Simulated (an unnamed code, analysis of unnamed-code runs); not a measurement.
# A defect in a sheet: Te_Se in monolayer ZrSe3, part 2 of 2

Question: what does Te_Se cost in monolayer ZrSe3, which spin state does it take, and where do its states lie against the vacuum level? Model: a cell of 48 host atoms with 1 Se taken out and 1 Te put in, with vacuum above and below.

unnamed code; plane-wave PAW DFT, PBE; supercells relaxed in a periodic cell with vacuum, the primitive cell and the final single points with the Coulomb interaction cut along the normal.

So far. Step 4 (Band edges against the vacuum level): The band edges were searched for over the zone, on the density of this mesh. The valence top lies 5.31 eV and the conduction bottom 4.80 eV below the vacuum level: a gap of 0.51 eV.

## 5. Relaxing the neutral defect

Level of this step: plane-wave PAW DFT, PBE, fully periodic cell with vacuum; relaxation of a defect in a monolayer at fixed charge, a uniform background where charged (unnamed code).

Atoms start from random displacements, so no symmetry is imposed. The relaxation runs in a plain periodic cell, 20 Å high against 39 Å with the cut-off, with 14 Å between the perfect sheet and its image; that is cheaper, but a defect with a dipole feels the field of its images there.

The input, q0.relax/input.yaml:

```yaml
crystal:
  lattice:
    - [11.33983415, 0.0, 0.0]
    - [0.0, 10.96928778, 0.0]
    - [0.0, 0.0, 20.0]
  atoms:
    - { symbol: Zr, position: [0.0, -0.00022965, 0.42585239] }
    - { symbol: Zr, position: [0.16666667, 0.2497846, 0.57414761] }
    - { symbol: Se, position: [0.0, 0.24977537, 0.47426267] }
    - { symbol: Se, position: [0.16666667, 0.49977958, 0.52573733] }
    - { symbol: Se, position: [0.0, 0.35802934, 0.65561126] }
    - { symbol: Se, position: [0.16666667, 0.39152561, 0.34438874] }
    - { symbol: Se, position: [0.0, 0.14155538, 0.65562244] }
    - { symbol: Se, position: [0.16666667, 0.10799957, 0.34437756] }
    - { symbol: Zr, position: [0.0, 0.49977035, 0.42585239] }
    - { symbol: Zr, position: [0.16666667, 0.7497846, 0.57414761] }
    - { symbol: Se, position: [0.0, 0.74977537, 0.47426267] }
    - { symbol: Se, position: [0.16666667, 0.99977958, 0.52573733] }
    - { symbol: Se, position: [0.0, 0.85802934, 0.65561126] }
    - { symbol: Se, position: [0.16666667, 0.89152561, 0.34438874] }
    - { symbol: Se, position: [0.0, 0.64155538, 0.65562244] }
    - { symbol: Se, position: [0.16666667, 0.60799957, 0.34437756] }
    - { symbol: Zr, position: [0.33333333, -0.00022965, 0.42585239] }
    - { symbol: Zr, position: [0.5, 0.2497846, 0.57414761] }
    - { symbol: Se, position: [0.33333333, 0.24977537, 0.47426267] }
    - { symbol: Te, position: [0.5, 0.49977958, 0.52573733] }
    - { symbol: Se, position: [0.33333333, 0.35802934, 0.65561126] }
    - { symbol: Se, position: [0.5, 0.39152561, 0.34438874] }
    - { symbol: Se, position: [0.33333333, 0.14155538, 0.65562244] }
    - { symbol: Se, position: [0.5, 0.10799957, 0.34437756] }
    - { symbol: Zr, position: [0.33333333, 0.49977035, 0.42585239] }
    - { symbol: Zr, position: [0.5, 0.7497846, 0.57414761] }
    - { symbol: Se, position: [0.33333333, 0.74977537, 0.47426267] }
    - { symbol: Se, position: [0.5, 0.99977958, 0.52573733] }
    - { symbol: Se, position: [0.33333333, 0.85802934, 0.65561126] }
    - { symbol: Se, position: [0.5, 0.89152561, 0.34438874] }
    - { symbol: Se, position: [0.33333333, 0.64155538, 0.65562244] }
    - { symbol: Se, position: [0.5, 0.60799957, 0.34437756] }
    - { symbol: Zr, position: [0.66666667, -0.00022965, 0.42585239] }
    - { symbol: Zr, position: [0.83333333, 0.2497846, 0.57414761] }
    - { symbol: Se, position: [0.66666667, 0.24977537, 0.47426267] }
    - { symbol: Se, position: [0.83333333, 0.49977958, 0.52573733] }
    - { symbol: Se, position: [0.66666667, 0.35802934, 0.65561126] }
    - { symbol: Se, position: [0.83333333, 0.39152561, 0.34438874] }
    - { symbol: Se, position: [0.66666667, 0.14155538, 0.65562244] }
    - { symbol: Se, position: [0.83333333, 0.10799957, 0.34437756] }
    - { symbol: Zr, position: [0.66666667, 0.49977035, 0.42585239] }
    - { symbol: Zr, position: [0.83333333, 0.7497846, 0.57414761] }
    - { symbol: Se, position: [0.66666667, 0.74977537, 0.47426267] }
    - { symbol: Se, position: [0.83333333, 0.99977958, 0.52573733] }
    - { symbol: Se, position: [0.66666667, 0.85802934, 0.65561126] }
    - { symbol: Se, position: [0.83333333, 0.89152561, 0.34438874] }
    - { symbol: Se, position: [0.66666667, 0.64155538, 0.65562244] }
    - { symbol: Se, position: [0.83333333, 0.60799957, 0.34437756] }
basis:
  ecutwfc: 420
  xc_grid: 2
hamiltonian:
  xc: pbe
kpoints:
  mp_grid: { grid: [2, 2, 1] }
scf:
  occupations: { method: fixed }
  max_iter: 100
output:
  forces: true
relax:
  f_tol: 0.02
  max_steps: 80
  random_displacement: { amplitude: 0.08, seed: 5518 }
```

Command:

```
> dft run input.yaml --threads 4 --pin off --max-ram 10362MiB --backend cpu --events-out ev --progress --plain --runs-dir out
```

Numbers of over 12 decimals in the logs are rounded to 6 here.

The program printed:

```text
[...]
Crystal: 48 atoms, lattice volume = 2487.798 Å³
Basis set: ecut = 420 eV, 48679 PW (Γ), exchange–correlation on 160×150×270 points (8 copies of the dense FFT grid, shifted against one another)
Bands: 432, of which v1, the nominal top of the filled ones, is band 360 counted from 1 (359 counted from 0)
Symmetry: 1 space group operations
k-points: 4
[...]
SCF iter   1: F=—  HF=-248652.768422 eV  |F-HF|=—  |Δ(HF+E_count)|=         —  Δρ=2.62e-3  dr2=3.19e-1  ethr=1.77e-3  ⟨swp⟩=5.0  Hψ=4874  notcnv=0  defer=269
[...]
SCF iter   8: F=-248652.787218 eV  HF=-248652.787217 eV  |F-HF|=5.79e-7  |Δ(HF+E_count)|=   3.07e-6  Δρ=6.02e-6  dr2=1.56e-6  ethr=1.39e-9  ⟨swp⟩=4.0  Hψ=4599  notcnv=0
SCF 1 converged in 8 iterations: F = -248652.787218 eV  dr2 = 1.56e-6
[...]
relax step   1: F+E_penalty+E_count = -248652.78721803 eV  Δ(F+E_penalty+E_count) = +0.000e0 eV  max|allowed force component| = 1.722e0 eV/Å  Δτ_max = 0.0000 Å  (8 SCF iters, dr2 threshold 1.00e-5 eV, accepted)
[...]
relax step   2: F+E_penalty+E_count = -248653.81728345 eV  Δ(F+E_penalty+E_count) = -1.030e0 eV  max|allowed force component| = 8.323e-1 eV/Å  Δτ_max = 0.1948 Å  (7 SCF iters, dr2 threshold 1.00e-4 eV, accepted)
relax step   3: F+E_penalty+E_count = -248654.08777644 eV  Δ(F+E_penalty+E_count) = -2.705e-1 eV  max|allowed force component| = 1.357e-1 eV/Å  Δτ_max = 0.1174 Å  (6 SCF iters, dr2 threshold 4.33e-5 eV, accepted)
relax step   4: F+E_penalty+E_count = -248654.10378842 eV  Δ(F+E_penalty+E_count) = -1.601e-2 eV  max|allowed force component| = 2.847e-2 eV/Å  Δτ_max = 0.0459 Å  (7 SCF iters, dr2 threshold 1.15e-6 eV, accepted)
[...]
relax step   5: F+E_penalty+E_count = -248654.10526968 eV  Δ(F+E_penalty+E_count) = -1.481e-3 eV  max|allowed force component| = 4.918e-3 eV/Å  Δτ_max = 0.0118 Å  (7 SCF iters, accepted)
SCF converged after 7 iterations
Free energy (F): -248654.105270 eV
[...]
Internal energy: -248654.105270 eV  (E = F + TS)
E sigma→0 (E₀):  -248654.105270 eV
Fermi energy:    1.695403 eV
[...]
--- Forces (eV/Å), atoms counted from 1 ---
  atom   1  Zr     0.00022682     0.00240580     0.00115020
  atom   2  Zr     0.00103673    -0.00258685    -0.00106378
  [... 15 atoms left out ...]
  atom  18  Zr     0.00349599    -0.00012453     0.00321350
  atom  19  Se    -0.00302513    -0.00153290    -0.00053122
  atom  20  Te    -0.00086211     0.00017669    -0.00484199
  [... 4 atoms left out ...]
  atom  25  Zr     0.00357352     0.00056682     0.00307606
  atom  26  Zr    -0.00218688     0.00043057     0.00088161
  atom  27  Se     0.00272644    -0.00100449    -0.00377254
  [... 7 atoms left out ...]
  atom  35  Se    -0.00401925    -0.00260677     0.00074033
  [... 1 atom left out ...]
  atom  37  Se     0.00081574     0.00008020     0.00080275
  [... 3 atoms left out ...]
  atom  41  Zr    -0.00180431     0.00091489     0.00491917
  [... 1 atom left out ...]
  atom  43  Se     0.00024550    -0.00110428    -0.00367711
  [... 5 atoms left out ...]
  max |Σ_I F_I| component: 7.48e-5 eV/Å
--- Relaxed structure (5 steps of the walk, 5 accepted, 0 SCFs on fresh bases) ---
  F+E_penalty+E_count = -248654.10526968 eV   max|allowed force component| = 4.918e-3 eV/Å
  atoms:
    - { symbol: Zr, position: [0.000420, -0.000726, 0.425767] }
    - { symbol: Zr, position: [0.167290, 0.248781, 0.573631] }
    [... 15 atoms left out ...]
    - { symbol: Zr, position: [0.500416, 0.240693, 0.577702] }
    - { symbol: Se, position: [0.335059, 0.249342, 0.474648] }
    - { symbol: Te, position: [0.500459, 0.499356, 0.531317] }
    [... 4 atoms left out ...]
    - { symbol: Zr, position: [0.330620, 0.499339, 0.421993] }
    - { symbol: Zr, position: [0.500442, 0.757967, 0.577776] }
    - { symbol: Se, position: [0.334928, 0.749326, 0.474699] }
    [... 7 atoms left out ...]
    - { symbol: Se, position: [0.666011, 0.249352, 0.474646] }
    [... 1 atom left out ...]
    - { symbol: Se, position: [0.666461, 0.354548, 0.655929] }
    [... 3 atoms left out ...]
    - { symbol: Zr, position: [0.670275, 0.499338, 0.421998] }
    [... 1 atom left out ...]
    - { symbol: Se, position: [0.665847, 0.749323, 0.474709] }
    [... 5 atoms left out ...]
```

Wall time 8 min (4 threads of Arm Neoverse V1, shared host); peak memory 6.3 GiB; 31 min of CPU time.

In the next tables energies count from the displaced start, and moves from the positions in the input.

Relaxation path:

| step | energy less that of the first step (eV) | largest force component (eV/Å) |
| --- | --- | --- |
| 1 | 0.0000 | 1.7221 |
| 2 | -1.0301 | 0.8323 |
| 3 | -1.3006 | 0.1358 |
| 4 | -1.3166 | 0.0285 |
| 5 | -1.3181 | 0.0049 |

The atoms that moved most (Å, from the sites as typed, ahead of the random displacement, the mean shift of all atoms taken out):

| atom | dx | dy | dz | length |
| --- | --- | --- | --- | --- |
| Zr26 | 0.000 | 0.095 | 0.073 | 0.120 |
| Zr18 | 0.000 | -0.094 | 0.072 | 0.119 |
| Te20 | 0.000 | 0.001 | 0.112 | 0.112 |
| Zr41 | 0.036 | 0.001 | -0.076 | 0.084 |
| Zr25 | -0.036 | 0.001 | -0.076 | 0.084 |
| Se29 | -0.056 | 0.040 | 0.039 | 0.079 |
| Se45 | 0.055 | 0.040 | 0.039 | 0.079 |
| Se23 | -0.055 | -0.040 | 0.038 | 0.078 |

Neighbours of the ideal centre at the end:

| atom | distance (Å) |
| --- | --- |
| Te20 | 0.112 |
| Zr25 | 2.827 |
| Zr41 | 2.834 |
| Zr26 | 3.017 |
| Zr18 | 3.026 |
| Se27 | 3.470 |
| Se43 | 3.474 |
| Se19 | 3.477 |
| Se35 | 3.483 |

With the common shift of the atoms taken out, the largest displacement is 0.12 Å, and the sheet with its defect is 0.09 Å thicker than the perfect one.

## 6. Energies and states on the vacuum scale

Single points with the cut-off give energies without the images along the normal, and levels against the vacuum; the images in the plane remain.

The cell differs from the one that the last finished run ended in (c 20.000 → 39.000 Å).

The input, q0.point.pbe/input.yaml:

```yaml
crystal:
  lattice:
    - [11.33983415, 0.0, 0.0]
    - [0.0, 10.96928778, 0.0]
    - [0.0, 0.0, 39.0]
  atoms:
    - { symbol: Zr, position: [0.00042047, -0.0007255, 0.46193196] }
    - { symbol: Zr, position: [0.16729049, 0.24878095, 0.53775961] }
[... 15 atom lines left out ...]
    - { symbol: Zr, position: [0.50041573, 0.24069277, 0.53984718] }
[... 1 atom line left out ...]
    - { symbol: Te, position: [0.50045871, 0.4993558, 0.51605981] }
[... 4 atom lines left out ...]
    - { symbol: Zr, position: [0.33062022, 0.49933928, 0.45999659] }
    - { symbol: Zr, position: [0.50044235, 0.7579667, 0.53988496] }
    - { symbol: Se, position: [0.33492791, 0.74932569, 0.48702538] }
[... 13 atom lines left out ...]
    - { symbol: Zr, position: [0.67027536, 0.49933789, 0.45999877] }
[... 6 atom lines left out ...]
    - { symbol: Se, position: [0.83622735, 0.60760613, 0.41895253] }
  periodic: [true, true, false]
basis:
  ecutwfc: 420
  xc_grid: 2
hamiltonian:
  xc: pbe
kpoints:
  mp_grid: { grid: [2, 2, 1] }
scf:
  occupations: { method: fixed }
  max_iter: 100
output:
  forces: true
  eigenvalues: true
  eigenstates: { localisation: true }
  populations: true
  dos: { e_range: [-4, 4], de: 0.05, method: smearing }
checkpoint:
  write: "../q0.point.pbe.run"
  compress: false
  write_wavefunctions: false
  write_every: 100000
```

The program printed:

```text
[...]
projector tables: rebuilt, as memory chose (as under --projector-tables rebuilt)
[...]
Crystal: 48 atoms, lattice volume = 4851.206 Å³
Basis set: ecut = 420 eV, 94803 PW (Γ), exchange–correlation on 160×150×540 points (8 copies of the dense FFT grid, shifted against one another)
Bands: 432, of which v1, the nominal top of the filled ones, is band 360 counted from 1 (359 counted from 0)
Symmetry: 1 space group operations
[...]
k-points: 4
[...]
SCF iter   1: F=—  HF=-248654.164056 eV  |F-HF|=—  |Δ(HF+E_count)|=         —  Δρ=1.82e-3  dr2=2.99e-1  ethr=1.77e-3  ⟨swp⟩=6.0  Hψ=5841  notcnv=0  defer=270
[...]
SCF iter  11: F=-248654.105208 eV  HF=-248654.105208 eV  |F-HF|=1.63e-7  |Δ(HF+E_count)|=   3.18e-7  Δρ=6.98e-7  dr2=2.11e-8  ethr=1.39e-11  ⟨swp⟩=20.2  Hψ=11129  notcnv=0
SCF 1 converged in 11 iterations: F = -248654.105208 eV  dr2 = 2.11e-8
[...]
SCF converged after 11 iterations
the last check of whether an eigenvalue changes by more than its tolerance under the output density was not made (no_room)
Free energy (F): -248654.105208 eV
[...]
Internal energy: -248654.105208 eV  (E = F + TS)
E sigma→0 (E₀):  -248654.105208 eV
Fermi energy:    -5.167322 eV
[...]
--- Forces (eV/Å), atoms counted from 1 ---
  atom   1  Zr     0.00022779     0.00240627     0.00170629
  atom   2  Zr     0.00102320    -0.00260068    -0.00049870
  [... 15 atoms left out ...]
  atom  18  Zr     0.00349586    -0.00006475     0.00365793
  atom  19  Se    -0.00300352    -0.00154665    -0.00085749
  atom  20  Te    -0.00085205     0.00017019    -0.00517309
  [... 4 atoms left out ...]
  atom  25  Zr     0.00364263     0.00056974     0.00366200
  atom  26  Zr    -0.00218874     0.00037445     0.00133492
  atom  27  Se     0.00274216    -0.00099039    -0.00409711
  [... 3 atoms left out ...]
  atom  31  Se    -0.00095458     0.00394277     0.00095038
  [... 3 atoms left out ...]
  atom  35  Se    -0.00404189    -0.00260598     0.00041509
  [... 5 atoms left out ...]
  atom  41  Zr    -0.00187871     0.00091745     0.00550541
  [... 1 atom left out ...]
  atom  43  Se     0.00023542    -0.00110564    -0.00400535
  [... 5 atoms left out ...]
  max |Σ_I F_I| component: 7.26e-6 eV/Å
--- Band table (eV) ---
[...]
[... further k-points left out ...]
  ° read free of the cell's end (the report's vacuum.weakly_bound_levels)
--- Löwdin populations: 48 sites ---
  site symbol       q [e]
     0     Zr     11.3250
     1     Zr     11.3221
  [... 15 atoms left out ...]
    17     Zr     11.3786
    18     Se     16.3502
    19     Te     16.0591
  [... 4 atoms left out ...]
    24     Zr     11.3654
    25     Zr     11.3785
    26     Se     16.3501
  [... 3 atoms left out ...]
    30     Se     16.0847
  [... 3 atoms left out ...]
    34     Se     16.3502
  [... 5 atoms left out ...]
    40     Zr     11.3655
  [... 1 atom left out ...]
    42     Se     16.3502
  [... 5 atoms left out ...]
  spilling = 0.002889 (of n_electrons = 720.000000)
```

Run time: 7.5 min. Hardware: 4 threads; peak memory 8.8 GiB.

With the cut-off the largest force on the relaxed structure is 0.006 eV/Å, so the structure stays at rest.

From eigenstates.tsv, first k-point; energies on the run's zero. The participation number counts the atoms that a state is spread over, of 48; bands count from 0.

| spin | band | energy (eV) | occupation | participation | largest share on | share |
| --- | --- | --- | --- | --- | --- | --- |
| both | 354 | -5.957 | 2.00 | 35.7 | Se16 | 0.04 |
| both | 355 | -5.868 | 2.00 | 34.0 | Se5 | 0.04 |
| both | 356 | -5.641 | 2.00 | 27.6 | Se27 | 0.05 |
| both | 357 | -5.571 | 2.00 | 26.7 | Se28 | 0.08 |
| both | 358 | -5.338 | 2.00 | 26.1 | Te20 | 0.07 |
| both | 359 | -5.167 | 2.00 | 21.2 | Te20 | 0.11 |
| both | 360 | -4.800 | 0.00 | 17.6 | Se40 | 0.08 |
| both | 361 | -4.751 | 0.00 | 11.9 | Se21 | 0.12 |
| both | 362 | -4.748 | 0.00 | 18.2 | Se13 | 0.09 |
| both | 363 | -4.744 | 0.00 | 10.5 | Se46 | 0.11 |
| both | 364 | -4.736 | 0.00 | 7.8 | Se30 | 0.18 |

Under PBE at the first k-point of a 2×2×1 Γ-centred mesh, the highest filled state is spread over 21 of 48 atoms, and the lowest empty one, 0.37 eV above it, is spread over 18 of 48 atoms.

Valence electrons by atom (Löwdin), nearest atoms first, with the excess over far atoms of the same element, which can also hold differences between inequivalent host sites (the log counts sites from 0):

| atom | distance from the centre (Å) | electrons | excess |
| --- | --- | --- | --- |
| Te20 | 0.11 | 16.059 | - |
| Zr25 | 2.83 | 11.365 | 0.040 |
| Zr41 | 2.83 | 11.366 | 0.040 |
| Zr26 | 3.02 | 11.378 | 0.053 |
| Zr18 | 3.03 | 11.379 | 0.053 |
| Se27 | 3.47 | 16.350 | 0.204 |
| Se43 | 3.47 | 16.350 | 0.204 |
| Se19 | 3.48 | 16.350 | 0.204 |

Formation energy from total energies, with Se (trigonal (grey) selenium) and Te (trigonal tellurium) as references:

| total moment (μB) | formation energy (eV) |
| --- | --- |
| 0 | 0.82 |

At the limits that the elements set: 0.82 eV (Se-rich) and -0.60 eV (Zr-rich); other compounds of these elements are not counted.

## 7. What came out

```
valence top of the perfect sheet below vacuum                               : 5.31 eV
gap of the perfect sheet (PBE)                                              : 0.51 eV
largest displacement, common shift taken out                                : 0.12 Å
atoms nearest to the centre                                                 : Te 0.11, Zr 2.83, Zr 2.83, Zr 3.02, Zr 3.03, Se 3.47, Se 3.47, Se 3.48, Se 3.48 Å
formation energy, elements as references (PBE)                              : 0.82 eV
moment of the lowest state among those obtained                             : 0 μB
levels over 0.1 eV inside the gap, on about a quarter of the atoms or fewer : 0
further levels over 0.1 eV inside the gap, spread wider                     : 1
```

**Reading.** Under PBE the neutral defect costs 0.82 eV against the perfect sheet and the elements' reference phases, without spin polarisation, the only state obtained. At the first k-point no level inside the gap and clear of its edges is confined to about a quarter of the atoms or fewer. 1 more level lies inside the gap, spread over more atoms. Keep in mind: the images lie 11.0 Å apart in the plane; semilocal functionals make the gap too small and spread bound carriers; Kohn–Sham levels are not transition levels, and excitons, strong in sheets, are left out; spin–orbit coupling, which matters for the heavy atoms here, is left out; a free-standing sheet, no substrate.

[Logs are printed without paths, hosts, clocks, repeated set-up lines and the standing remarks that a program may print on its own settings, such as how far it seeks lower states.]

[Hosts, paths, dates, database ids (printed as entryN), source tags and the programs' standing remarks are cut or masked in the printed files.]

[Maps of the electrostatic potential energy from the unnamed code leave out the sawtooth potential of an applied field or a dipole correction, so their vacuum need not be flat.]
